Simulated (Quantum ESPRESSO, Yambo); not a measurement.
# Excitons of PbI2 (P-3m1): kernels and approximations, part 2 of 2

How far does the k mesh set the exciton binding of PbI2 (P-3m1)?

Quantum ESPRESSO 7.5 and Yambo 5.3.0; PBE and many-body steps on it, plane waves. Known limits of the many-body steps: not at the basis limit; no spin-orbit coupling; coarse k mesh; bindings not settled in the k mesh.

So far. Step 20 (Triplet (no exchange term)): The lowest triplet lies at 2.867 eV; without spin-orbit coupling triplets are dark, so no spectrum is read. Step 21 (Empty states on the mesh, 12×12×8 mesh, 65 bands): On this mesh the gap is 2.224 eV.

## (23) k mesh (12×12×8)

This step: Bethe-Salpeter equation on PBE with a scissors shift, plane waves, norm-conserving pseudopotentials.

bse15.in

```
optics
bss
bse
em1s
dipoles
rim_cut
RandQpts= 1000000
RandGvec= 1 RL
Chimod= "HARTREE"
BSKmod= "SEX"
BSEmod= "resonant"
BSSmod= "d"
BSENGexx= 20 Ry
BSENGBlk= 4 Ry
% BSEQptR
 1 | 1 |
%
% BSEBands
 35 | 38 |
%
% BEnRange
 0 | 5 | eV
%
% BDmRange
 0.1 | 0.1 | eV
%
BEnSteps= 101
% BLongDir
 1 | 0 | 0 |
%
% BndsRnXs
 23 | 65 |
%
NGsBlkXs= 4 Ry
% LongDrXs
 1 | 1 | 1 |
%
% KfnQP_E
 0.828 | 1.0 | 1.0 |
%
WRbsWF
FFTGvecs= 34 Ry
```

The run is started by

```console
$ OMP_NUM_THREADS=1 mpirun -n 4 yambo -F bse15.in -J bse15 -C bse15 > bse15.log
```

Numbers from this step:

| Item | Value |
| --- | --- |
| transitions in the window | 4608 |
| direct gap of the transition levels | 3.052 eV |
| lowest state | 2.916 eV |
| first strong exciton (over a fiftieth of the strongest listed) | 3.221 eV |
| binding of the lowest state below the direct gap | 0.1366 eV |
| Coulomb term of one mesh cell | 0.1372 eV |

The binding is 1.00 times the screened Coulomb term of one mesh cell (0.14 eV), so it is not shown settled.

The lowest state lies at 2.916 eV, 0.137 eV under the direct gap.

Field along x; broadening 0.1 eV; transition window only. Limits: finite bands, cutoff and mesh; no spin-orbit coupling; exciton not shown settled in the k mesh. The ε₂ by photon energy; read off at these points:

| photon energy (eV) | BSE | no electron-hole interaction |
| --- | --- | --- |
| 0.00 | 0.0389 | 0.0286 |
| 0.20 | 0.0432 | 0.0313 |
| 0.40 | 0.0483 | 0.0343 |
| 0.60 | 0.0542 | 0.0378 |
| 0.80 | 0.0614 | 0.0420 |
| 1.00 | 0.0701 | 0.0468 |
| 1.20 | 0.0809 | 0.0526 |
| 1.40 | 0.0944 | 0.0595 |
| 1.60 | 0.112 | 0.0679 |
| 1.80 | 0.134 | 0.0782 |
| 2.00 | 0.165 | 0.0913 |
| 2.20 | 0.208 | 0.108 |
| 2.40 | 0.271 | 0.130 |
| 2.60 | 0.372 | 0.161 |
| 2.80 | 0.549 | 0.205 |
| 3.00 | 0.932 | 0.273 |
| 3.20 | 2.20 | 0.404 |
| 3.40 | 6.47 | 0.697 |
| 3.60 | 11.2 | 1.42 |
| 3.80 | 16.7 | 2.81 |
| 3.95 | 18.2 | 4.78 |
| 4.00 | 16.6 | 5.40 |
| 4.20 | 12.0 | 9.04 |
| 4.40 | 8.28 | 13.3 |
| 4.60 | 6.98 | 11.7 |
| 4.80 | 4.62 | 12.6 |
| 5.00 | 3.01 | 12.2 |

The window of bands is narrower than in the first exciton run, so this row is not like for like with it.

The program warns that the window of bands cuts a degenerate level, which breaks the symmetry of states and spectrum.

## (24) Triplet (no exchange term)

bse16.in, as its differences from bse15.in of step 23:

```diff
@@ -12,3 +12,3 @@
 BSSmod= "d"
-BSENGexx= 20 Ry
+BSENGexx= 1 RL
 BSENGBlk= 4 Ry
```

The run is started by

```console
$ OMP_NUM_THREADS=1 mpirun -n 4 yambo -F bse16.in -J bse16,bse15_W -C bse16 > bse16.log
```

The lowest triplet lies at 2.902 eV; without spin-orbit coupling triplets are dark, so no spectrum is read.

The program warns that the window of bands cuts a degenerate level, which breaks the symmetry of states and spectrum.

## (25) Spectrum in a wider window

bse17.in

```
optics
bss
bse
em1s
dipoles
rim_cut
RandQpts= 1000000
RandGvec= 1 RL
Chimod= "HARTREE"
BSKmod= "SEX"
BSEmod= "resonant"
BSSmod= "h"
BSENGexx= 20 Ry
BSENGBlk= 4 Ry
% BSEQptR
 1 | 1 |
%
% BSEBands
 34 | 40 |
%
% BEnRange
 0 | 8 | eV
%
% BDmRange
 0.1 | 0.1 | eV
%
BEnSteps= 161
% BLongDir
 1 | 0 | 0 |
%
% BndsRnXs
 23 | 65 |
%
NGsBlkXs= 4 Ry
% LongDrXs
 1 | 1 | 1 |
%
% KfnQP_E
 0.828 | 1.0 | 1.0 |
%
BSHayTrs= -0.02
FFTGvecs= 34 Ry
```

The run is started by

```console
$ OMP_NUM_THREADS=1 mpirun -n 4 yambo -F bse17.in -J bse17,bse15_W -C bse17 > bse17.log
```

This step gave:

```
transitions in the window           : 13824
direct gap of the transition levels : 3.052 eV
```

Field along x; broadening 0.1 eV; transition window only. Limits: finite bands, cutoff and mesh; no spin-orbit coupling; exciton not shown settled in the k mesh. The ε₂ by photon energy; read off at these points:

| photon energy (eV) | BSE | no electron-hole interaction |
| --- | --- | --- |
| 0.000 | 0.0613 | 0.0408 |
| 0.250 | 0.0700 | 0.0454 |
| 0.500 | 0.0808 | 0.0509 |
| 0.750 | 0.0943 | 0.0575 |
| 1.000 | 0.112 | 0.0656 |
| 1.250 | 0.134 | 0.0754 |
| 1.500 | 0.165 | 0.0878 |
| 1.750 | 0.208 | 0.104 |
| 2.000 | 0.271 | 0.124 |
| 2.250 | 0.368 | 0.153 |
| 2.500 | 0.535 | 0.193 |
| 2.750 | 0.862 | 0.253 |
| 3.000 | 1.70 | 0.353 |
| 3.250 | 5.40 | 0.571 |
| 3.500 | 19.6 | 1.12 |
| 3.700 | 28.0 | 2.43 |
| 3.750 | 27.6 | 2.83 |
| 4.000 | 19.5 | 6.20 |
| 4.250 | 11.3 | 13.1 |
| 4.500 | 9.76 | 15.5 |
| 4.700 | 6.61 | 17.1 |
| 4.750 | 5.65 | 16.9 |
| 5.000 | 3.50 | 16.4 |
| 5.250 | 2.35 | 13.2 |
| 5.500 | 1.63 | 8.29 |
| 5.750 | 1.05 | 6.20 |
| 6.000 | 0.746 | 4.31 |
| 6.250 | 0.707 | 3.05 |
| 6.500 | 0.972 | 1.96 |
| 6.750 | 1.39 | 1.43 |
| 7.000 | 1.13 | 1.57 |
| 7.250 | 1.23 | 1.35 |
| 7.500 | 0.906 | 1.70 |
| 7.750 | 0.755 | 1.08 |
| 8.000 | 0.612 | 0.944 |

## (26) The runs together

| run | mesh | transitions | broadening (eV) | direct gap (eV) | lowest state (eV) | binding (eV) | mesh cell's term (eV) | tallest peak (eV) | height |
| --- | --- | --- | --- | --- | --- | --- | --- | --- | --- |
| excitons | 3×3×2 | 324 | 0.1 | 3.052 | 2.652 | 0.400 | 0.513 | 3.80 | 34.8 |
| triplet (no exchange term) | 3×3×2 | 324 | 0.1 | 3.052 | 2.564 | 0.488 | 0.513 | - | - |
| k mesh (3×3×4) | 3×3×4 | 648 | 0.1 | 3.052 | 2.687 | 0.365 | 0.420 | 3.85 | 32.7 |
| triplet (no exchange term) | 3×3×4 | 648 | 0.1 | 3.052 | 2.603 | 0.450 | 0.420 | - | - |
| k mesh (6×6×4) | 6×6×4 | 2592 | 0.1 | 3.052 | 2.811 | 0.242 | 0.273 | 3.85 | 35.4 |
| triplet (no exchange term) | 6×6×4 | 2592 | 0.1 | 3.052 | 2.783 | 0.269 | 0.273 | - | - |
| k mesh (9×9×6) | 9×9×6 | 2916 | 0.1 | 3.052 | 2.882 | 0.171 | 0.183 | 3.85 | 22.5 |
| triplet (no exchange term) | 9×9×6 | 2916 | 0.1 | 3.052 | 2.867 | 0.185 | 0.183 | - | - |
| k mesh (12×12×8) | 12×12×8 | 4608 | 0.1 | 3.052 | 2.916 | 0.137 | 0.137 | 3.95 | 18.2 |
| triplet (no exchange term) | 12×12×8 | 4608 | 0.1 | 3.052 | 2.902 | 0.151 | 0.137 | - | - |
| spectrum in a wider window | 12×12×8 | 13824 | 0.1 | 3.052 | - | - | - | 3.70 | 28.0 |

## (27) Results

```yaml
excitons: lowest state 2.652 eV (not settled in the k mesh)
triplet_no_exchange_term: lowest state 2.564 eV (not settled in the k mesh)
k_mesh_3x3x4: lowest state 2.687 eV (not settled in the k mesh)
triplet_no_exchange_term: lowest state 2.603 eV (not settled in the k mesh)
k_mesh_6x6x4: lowest state 2.811 eV (not settled in the k mesh)
triplet_no_exchange_term: lowest state 2.783 eV (not settled in the k mesh)
k_mesh_9x9x6: lowest state 2.882 eV (not settled in the k mesh)
triplet_no_exchange_term: lowest state 2.867 eV (not settled in the k mesh)
k_mesh_12x12x8: lowest state 2.916 eV (not settled in the k mesh)
triplet_no_exchange_term: lowest state 2.902 eV (not settled in the k mesh)
```

**Reading.** On the 3×3×2 mesh the lowest exciton lies at 2.652 eV, 0.400 eV below the direct gap; one cell of the mesh carries a screened Coulomb term of 0.51 eV by a cubic estimate, rough for this lattice, so this binding is not shown settled. That state is dark or weak; the first strong one lies at 3.278 eV. Bindings below are those of the lowest state. Triplet (no exchange term), against «excitons (3×3×2)»: the lowest state moves by −0.088 eV (keys changed: BSENGexx). Triplets are dark. k mesh (3×3×4), against «excitons (3×3×2)»: the lowest state moves by +0.035 eV. Triplet (no exchange term), against «k mesh (3×3×4)»: the lowest state moves by −0.084 eV (keys changed: BSENGexx). Triplets are dark. k mesh (6×6×4), against «k mesh (3×3×4)»: the lowest state moves by +0.124 eV. Triplet (no exchange term), against «k mesh (6×6×4)»: the lowest state moves by −0.027 eV (keys changed: BSENGexx). Triplets are dark. k mesh (9×9×6), against «k mesh (6×6×4)»: the lowest state moves by +0.071 eV (keys changed: BSEBands, the mesh and the band window). Triplet (no exchange term), against «k mesh (9×9×6)»: the lowest state moves by −0.015 eV (keys changed: BSENGexx). Triplets are dark. k mesh (12×12×8), against «k mesh (9×9×6)»: the lowest state moves by +0.034 eV (keys changed: BSEBands, the mesh and the band window). Triplet (no exchange term), against «k mesh (12×12×8)»: the lowest state moves by −0.014 eV (keys changed: BSENGexx). Triplets are dark. A rigid shift treats all transitions alike. In the G0W0 table the openings from the upper filled bands to the empty bands at the same k run from +0.83 to +1.19 eV (median +1.03), where the shift is +0.83 eV, so peaks stand off by such differences. Lines within a few meV of each other can be one level split by numerical noise, or distinct levels. Screening is static and electronic alone, and only transitions inside the band window count. The 3×3×2 mesh is coarse for this cell, which bears on the long-range parts of exchange and screening. Where an edge is built on 6p states of lead, bismuth or thallium, scalar-relativistic gaps usually stand too wide, by a few tenths to over one eV. The many-body steps are scalar-relativistic: spin-orbit coupling is not in them.

[Paths, hosts, dates, memory and timing lines, banners, echoed tables and standing remarks are left out of the program output.]

[Logs are printed without paths, hosts, clocks, repeated set-up lines and the standing remarks that a program may print on its own settings, such as how far it seeks lower states.]

[Runs of the session that timed out or met a known fault of the program may be left out.]

[Hosts, paths, dates, database ids (printed as entryN), source tags and the programs' standing remarks are cut or masked in the printed files.]
